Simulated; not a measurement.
# Cr2HgS4: which magnetic order is lowest

Wanted: the moments of Cr2HgS4 and the energy of each order that was tried.

Method: PBE with U = 3.5 eV on Cr d; plane-wave spin-polarised DFT, collinear, default PAW files, self-consistent single point.

## Step 1: The structure

Symmetry: Fd-3m, No. 227, cubic system. Conventional cell: a = 10.300 Å, b = 10.300 Å, c = 10.300 Å, α = 90.00°, β = 90.00°, γ = 90.00°. Nearest to Cr lie 6 S at 2.42 Å. Nearest to Hg lie 4 S at 2.51 Å. S has 3 Cr at 2.42 Å and 1 Hg at 2.51 Å nearest. Farther neighbours and most contacts between anions are not listed.

## Step 2: Run 1 (ferro ++++)

The first start has every moment pointing the same way.

input.yaml reads:

```yaml
crystal:
  lattice:
    - [0.0, 5.15024556, 5.15024556]
    - [5.15024556, 0.0, 5.15024556]
    - [5.15024556, 5.15024556, 0.0]
  atoms:
    - { symbol: Cr, position: [0.125, 0.125, 0.125], spin: 3.0 }
    - { symbol: Cr, position: [0.625, 0.125, 0.125], spin: 3.0 }
    - { symbol: Cr, position: [0.125, 0.125, 0.625], spin: 3.0 }
    - { symbol: Cr, position: [0.125, 0.625, 0.125], spin: 3.0 }
    - { symbol: Hg, position: [0.5, 0.5, 0.5] }
    - { symbol: Hg, position: [0.75, 0.75, 0.75] }
    - { symbol: S, position: [0.89092551, 0.32722347, 0.89092551] }
    - { symbol: S, position: [0.35907449, 0.35907449, 0.92277653] }
    - { symbol: S, position: [0.35907449, 0.35907449, 0.35907449] }
    - { symbol: S, position: [0.92277653, 0.35907449, 0.35907449] }
    - { symbol: S, position: [0.89092551, 0.89092551, 0.89092551] }
    - { symbol: S, position: [0.32722347, 0.89092551, 0.89092551] }
    - { symbol: S, position: [0.35907449, 0.92277653, 0.35907449] }
    - { symbol: S, position: [0.89092551, 0.89092551, 0.32722347] }
magnetization:
  spin_polarized: true
kpoints:
  mp_grid: { grid: [6, 6, 6] }
hamiltonian:
  xc: pbe
  hubbard: { sites: [{ species: Cr, l: d, u_eff: 3.5 }] }
scf:
  occupations: { method: fermi_dirac, width: 0.1 }
checkpoint:
  write: ground.run
  compress: false
  write_wavefunctions: false
  write_every: 100000
```

Run with:

```
> dft run input.yaml --threads 4 --pin off --max-ram 15360MiB --backend cpu --events-out ev --progress --plain --runs-dir out
```

Numbers of over 12 decimals in the logs are rounded to 6 here.

What it wrote:

```text
Cr: projections on atomic orbitals take those of the free atom [Ne] 3s2 3p6 3d5 4s1, of charge +0.00 (hamiltonian.pseudopotentials.projection_atoms); the dataset's partial waves leave at most 7.0e-7 of an orbital's norm unspanned inside its sphere
Hg: projections on atomic orbitals take those of the free atom [Kr 4d10 4f14] 5s2 5p6 5d10 6s2, of charge +0.00 (hamiltonian.pseudopotentials.projection_atoms); the dataset's partial waves leave at most 1.0e-4 of an orbital's norm unspanned inside its sphere
S: projections on atomic orbitals take those of the free atom [Ne] 3s2 3p4, of charge +0.00 (hamiltonian.pseudopotentials.projection_atoms); the dataset's partial waves leave at most 1.6e-7 of an orbital's norm unspanned inside its sphere
Engine: dft, aarch64-unknown-linux-gnu
Pseudopotentials: kind: paw
Pseudopotential: Cr, paw, valence charge 14, recommended cutoff 420 eV (normal), Cr.paw
Pseudopotential: Hg, paw, valence charge 20, recommended cutoff 420 eV (normal), Hg.paw
Pseudopotential: S, paw, valence charge 6, recommended cutoff 420 eV (normal), S.paw
Functional definition: PBE
  parameter kappa = 0.804
  parameter beta = 0.066725
  exchange = pbe_x(kappa = kappa, mu = beta*pi^2/3)
  correlation = pbe_c(beta = beta)
Crystal: 14 atoms, lattice volume = 273.221 Å³
Basis set: ecut = 420 eV, 5329 PW (Γ)
Bands: 94, of which v1, the nominal top of the filled ones, is band 72 counted from 1 (71 counted from 0)
Symmetry: 48 space group operations
Space group: Fd-3m (ITA 227), of the structure as read, at distance tolerance 6.5e-5 Å
Magnetic group: BNS 227.128 (UNI 1630), of the structure as read, at distance tolerance 6.5e-5 Å
k-points: 16 of 216
Non-local potential: Cr, projectors of the file, l = 0: 3, l = 1: 2, l = 2: 3, l = 3: 1
Non-local potential: Hg, projectors of the file, l = 0: 3, l = 1: 2, l = 2: 2, l = 3: 1
Non-local potential: S, projectors of the file, l = 0: 2, l = 1: 2, l = 2: 2
PAW form: soft (Blöchl's): semilocal exchange-correlation on the pseudo side does not see the compensation charge
PAW one-centre angular grid: Cr, 590 points (default); XC on 64 Gauss nodes
PAW one-centre angular grid: Hg, 590 points (default); XC on 64 Gauss nodes
PAW one-centre angular grid: S, 110 points (default); XC on 64 Gauss nodes
Initial density: superposition of atomic densities (chi_scale 0.1, normalization cell, long waves kept (reshape's long-wave potential 0.13 eV rms))
Starting moments: Σ|m| = 12 μB on 4 of 14 sites
Initial wavefunctions: pseudopotential atomic-orbital guess
Functional: x = pbe(κ = 0.804, μ = 0.219515), c = pbe(β = 0.066725)
SCF iter   1: F=—  HF=-48360.704390 eV  |F-HF|=—  |Δ(HF+E_count)|=         —  Δρ=4.64e-2 (↑4.64e-2 ↓4.36e-2)  dr2=4.35e1  dr2_m=8.64e-1  M=12.037 μB ∫|m|=15.151 μB  β_m=1.00  ethr=3.10e-3  ⟨swp⟩=6.6  Hψ=11761  notcnv=0  defer=12
preconditioner: auto → Resta (q_TF=auto, 2.452 Å⁻¹)  ε∞=7.7  [insulator: Δε(μ)=0.247 eV  Ē_g=8.511 eV  σ=0.100 eV  W_gap=0.52  n_scr=64 (ndim 8)  ℏωp=22.0 eV  f_vac=0.007  D(μ)=1.25/eV (n_scr^D=0)  ε∞_Penn≈7.7]
spin=Collinear: Resta preconditioning applied to the charge; magnetization (m = ρ↑ − ρ↓) channel mixes plain (no charge-response kernel on spin).
SCF iter   2: F=—  HF=-48356.627942 eV  |F-HF|=—  |Δ(HF+E_count)|=    4.08e0  Δρ=2.40e-2 (↑1.95e-2 ↓2.40e-2)  dr2=1.40e1  dr2_m=5.44e-2  M=12.003 μB ∫|m|=15.888 μB  β_m=1.00  ethr=3.10e-3  ⟨swp⟩=3.0  Hψ=5794  notcnv=0  defer=236
SCF iter   3: F=—  HF=-48354.055087 eV  |F-HF|=—  |Δ(HF+E_count)|=    2.57e0  Δρ=1.05e-2 (↑1.05e-2 ↓8.70e-3)  dr2=2.04e0  dr2_m=3.18e-2  M=12.002 μB ∫|m|=16.239 μB  β_m=1.00  ethr=3.10e-3  ⟨swp⟩=3.2  Hψ=5379  notcnv=0  defer=264
SCF iter   4: F=—  HF=-48353.964669 eV  |F-HF|=—  |Δ(HF+E_count)|=   9.04e-2  Δρ=8.27e-3 (↑8.27e-3 ↓5.05e-3)  dr2=4.61e-1  dr2_m=2.00e-2  M=11.999 μB ∫|m|=15.944 μB  β_m=0.30  ethr=1.42e-3  ⟨swp⟩=3.2  Hψ=5023  notcnv=0  defer=268
SCF iter   5: F=—  HF=-48354.184111 eV  |F-HF|=—  |Δ(HF+E_count)|=   2.19e-1  Δρ=5.98e-3 (↑5.98e-3 ↓3.55e-3)  dr2=2.83e-1  dr2_m=1.25e-2  M=11.999 μB ∫|m|=15.851 μB  β_m=0.30  ethr=3.20e-4  ⟨swp⟩=1.9  Hψ=3694  notcnv=0  defer=262
SCF iter   6: F=—  HF=-48354.286802 eV  |F-HF|=—  |Δ(HF+E_count)|=   1.03e-1  Δρ=2.26e-3 (↑2.26e-3 ↓2.26e-3)  dr2=5.32e-2  dr2_m=1.20e-3  M=12.000 μB ∫|m|=15.909 μB  β_m=1.00  ethr=1.96e-4  ⟨swp⟩=2.4  Hψ=4495  notcnv=0  defer=262
SCF iter   7: F=—  HF=-48354.354483 eV  |F-HF|=—  |Δ(HF+E_count)|=   6.77e-2  Δρ=1.79e-3 (↑1.79e-3 ↓1.05e-3)  dr2=1.16e-2  dr2_m=3.01e-3  M=12.000 μB ∫|m|=15.728 μB  β_m=0.30  ethr=3.70e-5  ⟨swp⟩=2.0  Hψ=4187  notcnv=0  defer=266
SCF iter   8: F=—  HF=-48354.399165 eV  |F-HF|=—  |Δ(HF+E_count)|=   4.47e-2  Δρ=1.31e-3 (↑1.31e-3 ↓9.17e-4)  dr2=1.98e-3  dr2_m=2.82e-3  M=12.000 μB ∫|m|=15.660 μB  β_m=0.30  ethr=8.02e-6  ⟨swp⟩=2.0  Hψ=4855  notcnv=0  defer=266
Mixer restart at iter 8: flushing history
spin-set hold released at iteration 8 (site moments contracting): the magnetisation degrees of freedom join the quasi-Newton model from the next iteration; the mixer history was flushed
SCF iter   9: F=—  HF=-48354.424170 eV  |F-HF|=—  |Δ(HF+E_count)|=   2.50e-2  Δρ=1.47e-3 (↑1.47e-3 ↓8.56e-4)  dr2=2.45e-3  dr2_m=3.23e-3  M=11.999 μB ∫|m|=15.590 μB  β_m=0.61  ethr=1.37e-6  ⟨swp⟩=2.0  Hψ=3672  notcnv=0  defer=266
SCF iter  10: F=—  HF=-48354.463159 eV  |F-HF|=—  |Δ(HF+E_count)|=   3.90e-2  Δρ=9.58e-4 (↑4.29e-4 ↓9.58e-4)  dr2=1.96e-3  dr2_m=8.03e-4  M=11.999 μB ∫|m|=15.350 μB  β_m=0.67  ethr=1.37e-6  ⟨swp⟩=2.6  Hψ=5730  notcnv=0  defer=266
SCF iter  11: F=—  HF=-48354.465129 eV  |F-HF|=—  |Δ(HF+E_count)|=   1.97e-3  Δρ=1.17e-3 (↑1.17e-3 ↓3.04e-4)  dr2=2.65e-3  dr2_m=1.31e-3  M=11.999 μB ∫|m|=15.261 μB  β_m=0.78  ethr=1.36e-6  ⟨swp⟩=2.0  Hψ=5074  notcnv=0  defer=266
SCF iter  12: F=—  HF=-48354.466101 eV  |F-HF|=—  |Δ(HF+E_count)|=   9.72e-4  Δρ=1.40e-4 (↑9.79e-5 ↓1.40e-4)  dr2=2.06e-4  dr2_m=3.57e-6  M=11.999 μB ∫|m|=15.179 μB  β_m=0.80  ethr=1.36e-6  ⟨swp⟩=2.0  Hψ=4969  notcnv=0  defer=266
SCF iter  13: F=—  HF=-48354.466088 eV  |F-HF|=—  |Δ(HF+E_count)|=   1.23e-5  Δρ=2.07e-5 (↑1.84e-5 ↓2.07e-5)  dr2=5.07e-6  dr2_m=1.73e-7  M=11.999 μB ∫|m|=15.165 μB  β_m=0.80  ethr=1.43e-7  ⟨swp⟩=1.7  Hψ=3450  notcnv=0  defer=266
SCF iter  14: F=—  HF=-48354.466088 eV  |F-HF|=—  |Δ(HF+E_count)|=   3.83e-8  Δρ=1.11e-5 (↑1.11e-5 ↓4.89e-6)  dr2=5.27e-7  dr2_m=4.15e-8  M=11.999 μB ∫|m|=15.162 μB  β_m=0.90  ethr=3.52e-9  ⟨swp⟩=2.1  Hψ=4366  notcnv=0  defer=266
iter 15 met the thresholds in force, and the SCF goes on: an eigenvalue changes by 0.69 meV, over its tolerance of 0.50 meV (output.eigenvalues, Limitations)
SCF iter  15: F=-48354.466088 eV  HF=-48354.466088 eV  |F-HF|=5.12e-8  |Δ(HF+E_count)|=   4.92e-8  Δρ=4.12e-6 (↑4.12e-6 ↓1.78e-6)  dr2=7.12e-8  dr2_m=5.80e-9  M=11.999 μB ∫|m|=15.162 μB  β_m=0.95  ethr=6.94e-11  ⟨swp⟩=1.5  Hψ=6869  notcnv=0
SCF iter  16: F=-48354.466088 eV  HF=-48354.466088 eV  |F-HF|=2.26e-9  |Δ(HF+E_count)|=   3.40e-9  Δρ=4.73e-7 (↑4.73e-7 ↓4.39e-7)  dr2=3.29e-9  dr2_m=8.55e-11  M=11.999 μB ∫|m|=15.162 μB  ethr=4.94e-11  ⟨swp⟩=1.0  Hψ=7946  notcnv=0
SCF 1 converged in 16 iterations: F = -48354.466088 eV  dr2 = 3.29e-9
  greatest PAW one-centre occupation: 1.000 electrons in one spin orbital (limit 2), on the Hg atom at site 5 (counted from 0), in its partial waves of l = 0
SCF converged after 16 iterations
an eigenvalue changed by more than its tolerance at an iteration that met the thresholds in force, so the SCF went on 1 time: the last check found none over its tolerance
Magnetization: 11.9991 μB (77.9996 up, 66.0004 down)
Absolute magnetization: 15.1624 μB (∫|ρ↑−ρ↓|, with the PAW one-centre terms)
Spin contamination: 0.6528 ħ² per cell (⟨S²⟩ above its minimum at these occupations)
Per-site moments (μB) at R_I (Å): [(2.957290, 0.999165), (2.957290, 0.999165), (2.957290, 0.999165), (2.957290, 0.999165), (-0.00862124, 1.037127), (-0.00862124, 1.037127), (-0.150767, 0.999165), (-0.150767, 0.999165), (-0.150767, 0.999165), (-0.150767, 0.999165), (-0.150767, 0.999165), (-0.150767, 0.999165), (-0.150767, 0.999165), (-0.150767, 0.999165)]
Free energy (F): -48354.466088 eV
Harris-Foulkes:  -48354.466088 eV  (|F-HF|=2.26e-9)
Internal energy: -48354.461113 eV  (E = F + TS)
E sigma→0 (E₀):  -48354.463601 eV
Entropy (-TS):   -0.004976 eV (-0.355 meV/atom)
Fermi energy:    9.108877 eV
--- Per-component energies (eV) ---
  E_band       = -2046.946980
  E_kinetic    = 3427.296048
  E_local      = -15180.017885  (includes V_loc(G=0)·N_el)
  E_nonlocal   = 698.458894
  E_hartree    = 6420.414077
  E_xc         = -1773.511995
  E_vxc        = -1932.646648  (∫ρ·V_xc dr)
  E_hubbard    = 7.505139  (on-site DFT+U / exact-exchange correction)
  E_vhub       = -17.609605  (the Hubbard potential's part of the band-sum identity)
  E_paw        = -29477.434237  (= ΣΔE_a)
  E_vpaw       = -1883.254406  (= ΣTr[D̂ρ^β])
  E_aug_tail   = 0.003575  (compensation charges beyond the density's cutoff)
  E_ewald      = -12477.174730
  E_smearing   = -0.004976  (= −TS)
  E_closure    = 0.000000  (closes the sum)
  Σ components = -48354.466088   (vs F -48354.466088, Δ=0.00e0)
Occupation matrices written to <dir>
```

The job ended after 29 s (4 threads of Arm Neoverse V1, shared host; peak memory 1.4 GiB).

Site moment by atom:

```csv
atom,site moment (μB)
Cr1,2.96
Cr2,2.96
Cr3,2.96
Cr4,2.96
Hg5,-0.01
Hg6,-0.01
S7,-0.15
S8,-0.15
S9,-0.15
S10,-0.15
S11,-0.15
S12,-0.15
S13,-0.15
S14,-0.15
```

The run ends ferromagnetic, with moments up to 2.96 μB.

## Step 3: Run 2 (antiferro ++−−)

Now an order with opposed moments, at the same cutoff and smearing.

The shells start from the occupation matrices of the lowest run so far, in the hope that the orders share one orbital state.

input.yaml reads:

```yaml
crystal:
  lattice:
    - [0.0, 5.15024556, 5.15024556]
    - [5.15024556, 0.0, 5.15024556]
    - [5.15024556, 5.15024556, 0.0]
  atoms:
    - { symbol: Cr, position: [0.125, 0.125, 0.125], spin: 3.0 }
    - { symbol: Cr, position: [0.625, 0.125, 0.125], spin: 3.0 }
    - { symbol: Cr, position: [0.125, 0.125, 0.625], spin: -3.0 }
    - { symbol: Cr, position: [0.125, 0.625, 0.125], spin: -3.0 }
    - { symbol: Hg, position: [0.5, 0.5, 0.5] }
    - { symbol: Hg, position: [0.75, 0.75, 0.75] }
    - { symbol: S, position: [0.89092551, 0.32722347, 0.89092551] }
    - { symbol: S, position: [0.35907449, 0.35907449, 0.92277653] }
    - { symbol: S, position: [0.35907449, 0.35907449, 0.35907449] }
    - { symbol: S, position: [0.92277653, 0.35907449, 0.35907449] }
    - { symbol: S, position: [0.89092551, 0.89092551, 0.89092551] }
    - { symbol: S, position: [0.32722347, 0.89092551, 0.89092551] }
    - { symbol: S, position: [0.35907449, 0.92277653, 0.35907449] }
    - { symbol: S, position: [0.89092551, 0.89092551, 0.32722347] }
magnetization:
  spin_polarized: true
kpoints:
  mp_grid: { grid: [6, 6, 6] }
hamiltonian:
  xc: pbe
  hubbard:
    occupation_matrices:
      a0_more:
        matrix:
          - [0.5205, 0.0019, 0.0019, 0.0, 0.0038]
          - [0.0019, 0.9849, -0.0021, 0.0033, 0.0021]
          - [0.0019, -0.0021, 0.9849, -0.0033, 0.0021]
          - [0.0, 0.0033, -0.0033, 0.5205, 0.0]
          - [0.0038, 0.0021, 0.0021, 0.0, 0.9849]
      a0_less:
        matrix:
          - [0.2517, -0.0037, -0.0037, 0.0, -0.0074]
          - [-0.0037, 0.0536, 0.0021, -0.0064, -0.0021]
          - [-0.0037, 0.0021, 0.0536, 0.0064, -0.0021]
          - [0.0, -0.0064, 0.0064, 0.2517, 0.0]
          - [-0.0074, -0.0021, -0.0021, 0.0, 0.0536]
      a1_more:
        matrix:
          - [0.5205, -0.0019, 0.0019, 0.0, -0.0038]
          - [-0.0019, 0.9849, 0.0021, -0.0033, 0.0021]
          - [0.0019, 0.0021, 0.9849, -0.0033, -0.0021]
          - [0.0, -0.0033, -0.0033, 0.5205, 0.0]
          - [-0.0038, 0.0021, -0.0021, 0.0, 0.9849]
      a1_less:
        matrix:
          - [0.2517, 0.0037, -0.0037, 0.0, 0.0074]
          - [0.0037, 0.0536, -0.0021, 0.0064, -0.0021]
          - [-0.0037, -0.0021, 0.0536, 0.0064, 0.0021]
          - [0.0, 0.0064, 0.0064, 0.2517, 0.0]
          - [0.0074, -0.0021, 0.0021, 0.0, 0.0536]
      a2_more:
        matrix:
          - [0.5205, -0.0019, -0.0019, 0.0, 0.0038]
          - [-0.0019, 0.9849, -0.0021, -0.0033, -0.0021]
          - [-0.0019, -0.0021, 0.9849, 0.0033, -0.0021]
          - [0.0, -0.0033, 0.0033, 0.5205, 0.0]
          - [0.0038, -0.0021, -0.0021, 0.0, 0.9849]
      a2_less:
        matrix:
          - [0.2517, 0.0037, 0.0037, 0.0, -0.0074]
          - [0.0037, 0.0536, 0.0021, 0.0064, 0.0021]
          - [0.0037, 0.0021, 0.0536, -0.0064, 0.0021]
          - [0.0, 0.0064, -0.0064, 0.2517, 0.0]
          - [-0.0074, 0.0021, 0.0021, 0.0, 0.0536]
      a3_more:
        matrix:
          - [0.5205, 0.0019, -0.0019, 0.0, -0.0038]
          - [0.0019, 0.9849, 0.0021, 0.0033, -0.0021]
          - [-0.0019, 0.0021, 0.9849, 0.0033, 0.0021]
          - [0.0, 0.0033, 0.0033, 0.5205, 0.0]
          - [-0.0038, -0.0021, 0.0021, 0.0, 0.9849]
      a3_less:
        matrix:
          - [0.2517, -0.0037, 0.0037, 0.0, 0.0074]
          - [-0.0037, 0.0536, -0.0021, -0.0064, 0.0021]
          - [0.0037, -0.0021, 0.0536, -0.0064, -0.0021]
          - [0.0, -0.0064, -0.0064, 0.2517, 0.0]
          - [0.0074, 0.0021, -0.0021, 0.0, 0.0536]
    sites:
      - { site: 0, l: d, u_eff: 3.5, starting_ns: [{ spin: up, occupation_matrix: a0_more }, { spin: down, occupation_matrix: a0_less }] }
      - { site: 1, l: d, u_eff: 3.5, starting_ns: [{ spin: up, occupation_matrix: a1_more }, { spin: down, occupation_matrix: a1_less }] }
      - { site: 2, l: d, u_eff: 3.5, starting_ns: [{ spin: up, occupation_matrix: a2_less }, { spin: down, occupation_matrix: a2_more }] }
      - { site: 3, l: d, u_eff: 3.5, starting_ns: [{ spin: up, occupation_matrix: a3_less }, { spin: down, occupation_matrix: a3_more }] }
scf:
  occupations: { method: fermi_dirac, width: 0.1 }
  lower_state_search: "off"
checkpoint:
  write: ground.run
  compress: false
  write_wavefunctions: false
  write_every: 100000
```

What it wrote:

```text
Warning: crystal.symmetry: narrowed to the stabiliser of the occupation matrices — unitary ops 8 → 4, anti-unitary 8 → 4; lowered by the specified shells (site 0, l: d), (site 1, l: d), (site 2, l: d), (site 3, l: d); largest admitted image defect 4.4e-16, smallest excluded 9.1e-6 — at a rounding scale rather than a splitting's, so precision (not physics) most likely lowered the group: (i) a fixed point transcribed at too few decimals — re-emit the block at full precision (to 7 decimals or more, rounded to nearest) from a symmetrised source (a converged report's `n_mat` / `n_mat_spinor`) (of a frozen-density pass: [rest of the remark cut]
[...]
Crystal: 14 atoms, lattice volume = 273.221 Å³
Basis set: ecut = 420 eV, 5329 PW (Γ)
Bands: 94, of which v1, the nominal top of the filled ones, is band 72 counted from 1 (71 counted from 0)
Symmetry: 4 space group operations
k-points: 68 of 216
[...]
Starting moments: Σ|m| = 12 μB on 4 of 14 sites
[...]
SCF iter   1: F=—  HF=-48362.556106 eV  |F-HF|=—  |Δ(HF+E_count)|=         —  Δρ=4.92e-2 (↑4.92e-2 ↓4.92e-2)  dr2=4.17e1  dr2_m=1.13e0  M=0.000 μB ∫|m|=13.495 μB  β_m=1.00  ethr=3.10e-3  ⟨swp⟩=5.8  Hψ=49593  notcnv=0  defer=164
[...]
SCF iter  18: F=-48354.215020 eV  HF=-48354.215020 eV  |F-HF|=1.48e-9  |Δ(HF+E_count)|=   4.59e-8  Δρ=6.78e-7 (↑6.78e-7 ↓6.74e-7)  dr2=2.21e-9  dr2_m=6.08e-10  M=0.000 μB ∫|m|=14.346 μB  ethr=6.94e-11  ⟨swp⟩=1.6  Hψ=28802  notcnv=0
SCF 1 converged in 18 iterations: F = -48354.215020 eV  dr2 = 2.21e-9
[...]
SCF converged after 18 iterations
Magnetization: 0.0000 μB (72.0000 up, 72.0000 down)
Absolute magnetization: 14.3496 μB (∫|ρ↑−ρ↓|, with the PAW one-centre terms)
[...]
Per-site moments (μB) at R_I (Å): [(2.890639, 0.999165), (2.890639, 0.999165), (-2.890638, 0.999165), (-2.890638, 0.999165), (-9.35054058596598e-8, 1.037127), (-9.350540593822764e-8, 1.037127), (-0.046915, 0.999165), (-0.046915, 0.999165), (0.046915, 0.999165), (0.046915, 0.999165), (0.046915, 0.999165), (0.046915, 0.999165), (-0.046915, 0.999165), (-0.046915, 0.999165)]
Free energy (F): -48354.215020 eV
[...]
Internal energy: -48354.212784 eV  (E = F + TS)
E sigma→0 (E₀):  -48354.213902 eV
Entropy (-TS):   -0.002235 eV (-0.160 meV/atom)
Fermi energy:    9.151470 eV
[...]
--- Specified on-site occupations, and those of the state reported ---
  electrons in the specified blocks: 18.6396 specified, 18.6137 found
  site 3 (l=d) ↓: largest change of an orbital's occupation 0.0312; electrons 3.9957 specified, 3.9604 found; spectral distance 0.0315
[...]
site 0 (l=d) ↑: largest change of an orbital's occupation 0.0312; electrons 3.9957 specified, 3.9604 found; spectral distance 0.0315
[...]
Occupation matrices written to <dir>
```

Wall time 1.9 min (4 threads); peak memory 3 GiB.

Site moment by atom:

```csv
atom,site moment (μB)
Cr1,2.89
Cr2,2.89
Cr3,-2.89
Cr4,-2.89
Hg5,0.00
Hg6,0.00
S7,-0.05
S8,-0.05
S9,0.05
S10,0.05
S11,0.05
S12,0.05
S13,-0.05
S14,-0.05
```

The run ends antiferromagnetic, with moments up to 2.89 μB, 17.9 meV an atom above the first run in free energy.

[end of part 1 of 2]

[Logs and program files are shortened in this print: banners, set-up blocks, solver, clock and traceback lines can be left out without a mark of their own.]

[Logs are printed without paths, hosts, clocks, repeated set-up lines and the standing remarks that a program may print on its own settings, such as how far it seeks lower states.]

[Hosts, paths, dates, database ids (printed as entryN), source tags and the programs' standing remarks are cut or masked in the printed files.]

[Where a cell is said to come from a database of computed structures, the database is the Materials Project.]
